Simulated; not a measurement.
# Cost against accuracy in the optics of Nb2CSe2 (model structure), part 2 of 2

Aim: to see which settings the spectrum of Nb2CSe2 (model structure) depends on, and what each costs. The cell was made here by substitution or stacking, whether or not such a phase is known.

DFT, PBE, plane-wave PAW, default files, scalar-relativistic, independent-particle optical response without local fields.

So far. Step 4 (Spin-orbit coupling): The strongest peak hardly moves (3.461 to 3.455 eV), at 15 times the base run's time. Step 5 (Functional r2SCAN): The strongest peak goes from 3.46 to 4.94 eV, at 1.9 times the base run's time.

### 6. One more variant

In this try the input is made faulty on purpose, to show what that does.

This step: DFT, PBE, plane-wave PAW, default files, scalar-relativistic, independent-particle optical response without local fields.

File input.yaml:

```yaml
crystal:
  lattice:
    - [3.3254829295, 0.0, 0.0]
    - [1.6627414647, 2.8799526968, 0.0]
    - [0.0, 0.0, 20.95]
  atoms:
    - { symbol: Nb, position: [0.3333333333, 0.3333333333, 0.4445292573], spin: 2.0 }
    - { symbol: Nb, position: [0.6666666667, 0.6666666667, 0.5554707427] }
    - { symbol: Se, position: [0.3333333333, 0.3333333333, 0.6419596905] }
    - { symbol: Se, position: [0.6666666667, 0.6666666667, 0.3580403095] }
    - { symbol: C, position: [0.0, 0.0, 0.5] }
kpoints:
  mp_grid: { grid: [12, 12, 1] }
scf:
  occupations: { method: fermi_dirac, width: 0.05 }
  max_iter: 50
hamiltonian:
  xc: pbe
  pseudopotentials: { kind: paw }
output:
  optics:
    e_range: [0, 20]
    de: 0.05
    sigma: 0.1
    drude_damping: 0.03
    nscf_kmesh: { grid: [18, 18, 1] }
    bands: { spectra_wanted_up_to: 20 }
```

The run is started by

```sh
$ dft run input.yaml --threads 4 --pin off --max-ram 8192MiB --backend cpu --events-out ev --progress --plain --runs-dir out
```

The job ended after 0.02 s (4 threads of Intel Xeon 6975P-C (Granite Rapids), shared host; peak memory 0.037 GiB).

The run ended with an error.

The program's message: “Error: inconsistent input (magnetization.spin_polarized): false but per-atom `spin:`, `per_species`, `initial_magnetization`, `magnetic_field`, or `spin_locking` is set”

The change that led to it: crystal.atoms[0].spin = 2.0.

The cure is to go back to the base run's input.

### 7. Settings drawn wide

Against step 3, at the same geometry, the occupations and the smearing width change.

A run with unusual but legal settings.

input.yaml, the sections that differ from step 6:

```yaml
crystal:
  lattice:
    - [3.3254829295, 0.0, 0.0]
    - [1.6627414647, 2.8799526968, 0.0]
    - [0.0, 0.0, 20.95]
  atoms:
    - { symbol: Nb, position: [0.3333333333, 0.3333333333, 0.4445292573] }
    - { symbol: Nb, position: [0.6666666667, 0.6666666667, 0.5554707427] }
    - { symbol: Se, position: [0.3333333333, 0.3333333333, 0.6419596905] }
    - { symbol: Se, position: [0.6666666667, 0.6666666667, 0.3580403095] }
    - { symbol: C, position: [0.0, 0.0, 0.5] }
scf:
  occupations: { method: cold, width: 0.001 }
# kpoints, hamiltonian, output: as in step 6
```

It took 76 s on 4 threads; peak memory 1.9 GiB.

Numbers from this step:

| Property | Result |
| --- | --- |
| strongest absorbance peak | 3.460 eV |
| peak absorbance | 23.11 % |
| bands summed | 109 |
| spectra valid up to | 26.93 eV |
| program's estimate of the k-sum error in Im epsilon | 0.06 % |
| electrons in the f-sum | 37.30 |

The absorbance of the free sheet has structure finer than the step of the table below, so its rows give means over 0.5 eV, whole bins alone (the curve runs from 0.3 to 20 eV). Peaks (eV: height): base run 3.45: 23.2, 4.65: 22.5, 5.85: 18.1, 6.55: 21.8, 7.30: 19.9, 8.85: 19.0, 10.40: 19.6; settings drawn wide 3.45: 23.1, 4.65: 22.6, 5.85: 18.1, 6.55: 21.9, 7.30: 19.8, 8.85: 18.9, 10.40: 19.7.

The runs together. The absorbance of the free sheet by photon energy; means over each step:

```csv
photon energy (eV),base run (%),settings drawn wide (%)
1.0,12.7,12.8
1.5,9.67,9.60
2.0,6.95,6.93
2.5,11.9,11.9
3.0,13.6,13.6
3.5,20.4,20.4
4.0,19.2,19.2
4.5,20.4,20.5
5.0,18.3,18.3
5.5,16.8,16.8
6.0,15.2,15.2
6.5,17.5,17.6
7.0,16.9,16.9
7.5,17.8,17.8
8.0,14.3,14.3
8.5,16.4,16.3
9.0,17.5,17.5
9.5,16.6,16.6
10.0,15.5,15.5
10.5,18.2,18.2
11.0,13.5,13.6
11.5,13.1,13.1
12.0,11.8,11.8
12.5,11.2,11.2
13.0,12.0,12.0
13.5,10.6,10.6
14.0,10.0,10.0
14.5,9.56,9.56
15.0,8.04,8.04
15.5,8.48,8.48
16.0,6.67,6.67
16.5,6.07,6.07
17.0,5.54,5.54
17.5,5.92,5.92
18.0,5.23,5.23
18.5,4.56,4.55
19.0,3.99,3.99
19.5,4.05,4.06
```

The strongest peak stays at 3.46 eV, at 2.1 times the base run's time.

### 8. Uniaxial strain, x +6.0 %

Deforming the cell changes overlaps and with them gaps and oscillator strengths.

Edit input.yaml of step 7 so:

```diff
@@ -2,4 +2,4 @@
   lattice:
-    - [3.3254829295, 0.0, 0.0]
-    - [1.6627414647, 2.8799526968, 0.0]
+    - [3.5250119053, 0.0, 0.0]
+    - [1.7625059526, 2.8799526968, 0.0]
     - [0.0, 0.0, 20.95]
@@ -14,3 +14,3 @@
 scf:
-  occupations: { method: cold, width: 0.001 }
+  occupations: { method: fermi_dirac, width: 0.05 }
 hamiltonian:
```

Elapsed: 79 s, on 4 threads; peak memory 2.7 GiB.

Read-outs, printed or worked out from the files:

- strongest absorbance peak: 4.349 eV
- peak absorbance: 25.18 %
- bands summed: 117
- spectra valid up to: 27.68 eV
- program's estimate of the k-sum error in Im epsilon: 0.11 %
- electrons in the f-sum: 37.50

The atoms keep their fractional positions in the strained cell; they aren't relaxed.

The strongest peak, at 3.46 eV before, now lies at 4.35 eV, at 2.2 times the base run's time.

### 9. Cost and result

Missteps, static runs and runs along another axis are left out of this table.

Times are for 4 threads of Intel Xeon 6975P-C (Granite Rapids), shared host. The series side by side:

```
no.                        run  strongest absorbance peak (eV)   time  memory (GiB)
  1                   spectrum                           3.461   36 s           1.8
  2        spin-orbit coupling                           3.455  9 min           3.9
  3          functional r2SCAN                           4.944   67 s           2.2
  4        settings drawn wide                           3.460   76 s           1.9
  5  uniaxial strain, x +6.0 %                           4.349   79 s           2.7
```

### 10. Results

| Quantity | Value |
| --- | --- |
| strongest absorbance peak | 3.46 eV |
| peak absorbance | 23.2 % |

**Reading.** In the base run the highest peak of the absorbance, the carriers’ rise at the lowest energies apart, is 23.2 % of normally incident light, at 3.46 eV (E ∥ x, up to 20 eV). The carriers' damping of 0.03 eV is typed, not computed; it shapes the response at the lowest energies. The run has no spin polarisation; magnetic order or correlation, untested here, could change the spectrum. In the base run the cell is 20.9 Å high, and the in-plane polarisability is (ε − 1) times that height over 4π; a run in another cell uses its own height. The Fermi-Dirac width of 0.05 eV acts as an electron temperature of 580 K in the carriers' term.

[Logs are printed without paths, hosts, clocks, repeated set-up lines and the standing remarks that a program may print on its own settings, such as how far it seeks lower states.]

[Hosts, paths, dates, database ids (printed as entryN), source tags and the programs' standing remarks are cut or masked in the printed files.]
